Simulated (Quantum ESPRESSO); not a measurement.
# Magnetic state of MnH2O2 (Pyrochroite) from several starts, part 3 of 3

Does MnH2O2 (Pyrochroite) prefer parallel or opposed moments, or none?

Quantum ESPRESSO 7.5; PBE with U = 4 eV on Mn d (ortho-atomic projectors); plane waves with GBRV 1.5 PBE potentials, no spin-orbit coupling.

So far, absolute magnetization (μB): step 3 (run 2 (antiferro q=(0,1/2,1/2) +−)) 9.69; step 4 (another cell shape, k-mesh 8×8×4) 9.94.

## 5. Start 4: antiferro q=(0,1/2,0) +−

The cell is doubled to 10 atoms to hold this order.

Input file pw.in:

```
&CONTROL
  calculation = 'scf'
  prefix = 'pwscf'
  outdir = './tmp'
  pseudo_dir = './pseudo'
  disk_io = 'nowf'
/
&SYSTEM
  ibrav = 0
  celldm(1) = 8
  nat = 10
  ntyp = 4
  ecutwfc = 40
  ecutrho = 280
  nbnd = 41
  occupations = 'smearing'
  smearing = 'fd'
  degauss = 0.00367493
  nspin = 2
  starting_magnetization(1) = 0.3
  starting_magnetization(2) = -0.3
  starting_magnetization(3) = 0
  starting_magnetization(4) = 0
/
&ELECTRONS
  conv_thr = 2d-08
  electron_maxstep = 150
  mixing_beta = 0.3
/
ATOMIC_SPECIES
Mn1    54.9380 mn_pbe_v1.5.uspp.F.UPF
Mn2    54.9380 mn_pbe_v1.5.uspp.F.UPF
H       1.0080 h_pbe_v1.4.uspp.F.UPF
O      15.9990 o_pbe_v1.2.uspp.F.UPF
CELL_PARAMETERS alat
   0.7677012381292    0.0000000000000    0.0000000000000
  -0.7677012381292    1.3296975494736    0.0000000000000
   0.0000000000000    0.0000000000000    1.0582466297904
ATOMIC_POSITIONS crystal
Mn1     0.0000000000    0.0000000000    0.0000000000
Mn2     0.0000000000    0.5000000000    0.0000000000
H       0.3333333333    0.3333333334    0.4460000000
H       0.3333333333    0.8333333333    0.4460000000
H       0.6666666667    0.1666666666    0.5540000000
H       0.6666666667    0.6666666666    0.5540000000
O       0.3333333333    0.3333333334    0.2260000000
O       0.3333333333    0.8333333333    0.2260000000
O       0.6666666667    0.1666666666    0.7740000000
O       0.6666666667    0.6666666666    0.7740000000
K_POINTS automatic
8 4 8 0 0 0
HUBBARD {ortho-atomic}
U Mn1-3d 4.0000
U Mn2-3d 4.0000
```

Run with:

```console
$ OMP_NUM_THREADS=1 mpirun -n 4 pw.x -nk 4 -in pw.in > pw.out
```

Log:

```text
     [... lines left out ...]
Program PWSCF v.7.5 starts
     [... lines left out ...]
     number of atoms/cell      =           10
     [... lines left out ...]
     number of electrons       =        58.00
     number of Kohn-Sham states=           41
     kinetic-energy cutoff     =      40.0000  Ry
     charge density cutoff     =     280.0000  Ry
     scf convergence threshold =      2.0E-08
     [... lines left out ...]
      4 Sym. Ops., with inversion, found
     [... lines left out ...]
     number of k points=    86  Fermi-Dirac smearing, width (Ry)=  0.0037
     [... lines left out ...]
     iteration # 11     ecut=    40.00 Ry     beta= 0.30
     [... lines left out ...]
     Magnetic moment per site  (integrated on atomic sphere of radius R)
     atom   1 (R=0.208)  charge= 12.4232  magn=  4.1991
     atom   2 (R=0.208)  charge= 12.4232  magn= -4.1991
     atom   3 (R=0.096)  charge=  0.4028  magn= -0.0012
     atom   4 (R=0.096)  charge=  0.4028  magn=  0.0012
     atom   5 (R=0.096)  charge=  0.4028  magn=  0.0012
     atom   6 (R=0.096)  charge=  0.4028  magn= -0.0012
     atom   7 (R=0.096)  charge=  2.0182  magn= -0.0101
     atom   8 (R=0.096)  charge=  2.0182  magn=  0.0101
     atom   9 (R=0.096)  charge=  2.0182  magn=  0.0101
     atom  10 (R=0.096)  charge=  2.0182  magn= -0.0101
     [... lines left out ...]
     Tr[ns(  1)] (up, down, total) =   4.97076  0.25195  5.22272
     [... lines left out ...]
     Tr[ns(  2)] (up, down, total) =   0.25196  4.97076  5.22272
     [... lines left out ...]
     the Fermi energy is     8.7090 ev
!    total energy              =    -556.39270240 Ry
     estimated scf accuracy    <          1.8E-09 Ry
     smearing contrib. (-TS)   =      -0.00000000 Ry
     [... lines left out ...]
     total magnetization       =    -0.00 Bohr mag/cell
     absolute magnetization    =     9.67 Bohr mag/cell
     convergence has been achieved in  11 iterations
```

Run time: 59 s. Hardware: 4 MPI ranks of Intel Xeon Platinum 8375C at 2.90GHz (Ice Lake), shared host; peak memory 0.8 GiB.

This step gave:

| Quantity | Value |
| --- | --- |
| smearing term TS | 2.69e-10 eV |
| magnetization | 0 μB |
| absolute magnetization | 9.67 μB |
| final state | antiferromagnetic |
| largest moment | 4.199 μB |

## 6. Run 5 (no spin polarisation)

Input file pw.in:

```
&CONTROL
  calculation = 'scf'
  prefix = 'pwscf'
  outdir = './tmp'
  pseudo_dir = './pseudo'
  disk_io = 'nowf'
/
&SYSTEM
  ibrav = 0
  celldm(1) = 8
  nat = 5
  ntyp = 3
  ecutwfc = 40
  ecutrho = 280
  nbnd = 23
  occupations = 'smearing'
  smearing = 'fd'
  degauss = 0.00367493
/
&ELECTRONS
  conv_thr = 1d-08
  electron_maxstep = 150
  mixing_beta = 0.3
/
ATOMIC_SPECIES
Mn     54.9380 mn_pbe_v1.5.uspp.F.UPF
H       1.0080 h_pbe_v1.4.uspp.F.UPF
O      15.9990 o_pbe_v1.2.uspp.F.UPF
CELL_PARAMETERS alat
   0.7677012381292    0.0000000000000    0.0000000000000
  -0.3838506190646    0.6648487747368    0.0000000000000
   0.0000000000000    0.0000000000000    1.0582466297904
ATOMIC_POSITIONS crystal
Mn      0.0000000000    0.0000000000    0.0000000000
H       0.3333333333    0.6666666667    0.4460000000
H       0.6666666667    0.3333333333    0.5540000000
O       0.3333333333    0.6666666667    0.2260000000
O       0.6666666667    0.3333333333    0.7740000000
K_POINTS automatic
8 8 8 0 0 0
HUBBARD {ortho-atomic}
U Mn-3d 4.0000
```

Log:

```text
     [... lines left out ...]
Program PWSCF v.7.5 starts
     [... lines left out ...]
     number of atoms/cell      =            5
     [... lines left out ...]
     number of electrons       =        29.00
     number of Kohn-Sham states=           23
     kinetic-energy cutoff     =      40.0000  Ry
     charge density cutoff     =     280.0000  Ry
     scf convergence threshold =      1.0E-08
     [... lines left out ...]
     12 Sym. Ops., with inversion, found
     [... lines left out ...]
     number of k points=    65  Fermi-Dirac smearing, width (Ry)=  0.0037
     [... lines left out ...]
     iteration # 13     ecut=    40.00 Ry     beta= 0.30
     [... lines left out ...]
     Tr[ns(  1)] =   5.53848
     [... lines left out ...]
     the Fermi energy is     7.3806 ev
!    total energy              =    -277.89839142 Ry
     estimated scf accuracy    <          5.3E-10 Ry
     smearing contrib. (-TS)   =      -0.00662476 Ry
     [... lines left out ...]
     convergence has been achieved in  13 iterations
```

It took 6.7 s on 4 MPI ranks; peak memory 0.35 GiB.

Numbers from this step:

| Item | Value |
| --- | --- |
| smearing term TS | 0.09013 eV |
| final state | non-magnetic (no spin polarisation) |

## 7. A faulty input

One input was spoiled on purpose, to see how the program answers.

pw.in: that of step 6 with these lines changed.

```diff
@@ -9,8 +9,7 @@
   ibrav = 0
-  celldm(1) = 8
   nat = 5
-  ntyp = 3
+  ntyp = 4
   ecutwfc = 40
   ecutrho = 280
-  nbnd = 23
+  nbnd = 25
   occupations = 'smearing'
@@ -18,2 +17,6 @@
   degauss = 0.00367493
+  nspin = 2
+  starting_magnetization(1) = 0.3
+  starting_magnetization(2) = 0
+  starting_magnetization(3) = 0
 /
@@ -21,3 +24,3 @@
   conv_thr = 1d-08
-  electron_maxstep = 150
+  electron_maxstep = 75
   mixing_beta = 0.3
@@ -28,6 +31,6 @@
 O      15.9990 o_pbe_v1.2.uspp.F.UPF
-CELL_PARAMETERS alat
-   0.7677012381292    0.0000000000000    0.0000000000000
-  -0.3838506190646    0.6648487747368    0.0000000000000
-   0.0000000000000    0.0000000000000    1.0582466297904
+CELL_PARAMETERS angstrom
+   3.2500000000    0.0000000000    0.0000000000
+  -1.6250000000    2.8145825623    0.0000000000
+   0.0000000000    0.0000000000    4.4800000000
 ATOMIC_POSITIONS crystal
```

Log:

```text
     [... lines left out ...]
Program PWSCF v.7.5 starts
     Error in routine  card_atomic_species (5010):
     cannot read atomic specie from: CELL_PARAMETERS angstrom
 %%%%%%%%%%%%%%%%%%%%%%%%%%%%%%%%%%%%%%%%%%%%%%%%%%%%%%%%%%%%%%%%%%%%%%%%%%%%%%
     stopping ...
```

Run time: 0.62 s. Hardware: 4 MPI ranks; peak memory 0.05 GiB.

The program refused the input before any cycle.

The program's message: “card_atomic_species (5010): cannot read atomic specie from: CELL_PARAMETERS angstrom”

The fault put into the input: a wrong number of types.

## 8. The states side by side

An order is kept where moments of 0.15 μB or more survive with the typed signs; meshes match where a doubled cell samples the same k points as the first cell.

Orders:

```tsv
start	final state	typed order kept	energy over the lowest (meV a seeded atom)	largest site moment (μB)	net moment (μB a cell of the first run)	mesh matched	CPU time (s)
ferro +	ferromagnetic	yes	11.3	4.208	5	yes	41.46
antiferro q=(0,1/2,1/2) +-	antiferromagnetic	yes	0.6021	4.199	0	yes	228.5
antiferro q=(0,0,1/2) +-	antiferromagnetic	yes	9.246	4.207	0	yes	108.2
antiferro q=(0,1/2,0) +-	antiferromagnetic	yes	0	4.199	0	yes	235.1
no spin polarisation	non-magnetic	-	4054	0	0	yes	26.18
```

## 9. Occupations of the corrected shells in the lowest state

Occupations of the Hubbard shells:

```tsv
block	type	shell	spin	electrons	occupation numbers
1	Mn1	3d	up	4.971	0.991 0.992 0.994 0.996 0.997
1	Mn1	3d	down	0.252	0.013 0.023 0.024 0.095 0.097
2	Mn2	3d	up	0.252	0.013 0.023 0.024 0.095 0.097
2	Mn2	3d	down	4.971	0.991 0.992 0.994 0.996 0.997
```

## 10. What came out

```json
{
 "lowest state found": "antiferromagnetic (from antiferro q=(0,1/2,0) +-)",
 "largest site moment": "4.20 μB",
 "next state with moments": "antiferromagnetic, 0.602 meV a seeded atom higher",
 "state without moments (under the same U)": "4054 meV a seeded atom higher"
}
```

What this shows: The two lowest states lie so close that the mesh, the smearing, the functional or spin–orbit coupling could swap them. Under a U the spinless run pays the Hubbard penalty of a partly filled shell, so its energy overstates what forming the moments gains. This is the lowest of 5 collinear or spinless starts, no proof of the ground state. In another run degenerate orbitals of a corrected shell are partly filled, so under the U its energy may be too high.

[Logs and program files are shortened in this print: banners, set-up blocks, solver, clock and traceback lines can be left out without a mark of their own.]

[Logs are printed without paths, hosts, clocks, repeated set-up lines and the standing remarks that a program may print on its own settings, such as how far it seeks lower states.]

[Hosts, paths, dates, database ids (printed as entryN), source tags and the programs' standing remarks are cut or masked in the printed files.]

[Where a cell is said to come from a database of computed structures, the database is the Materials Project.]
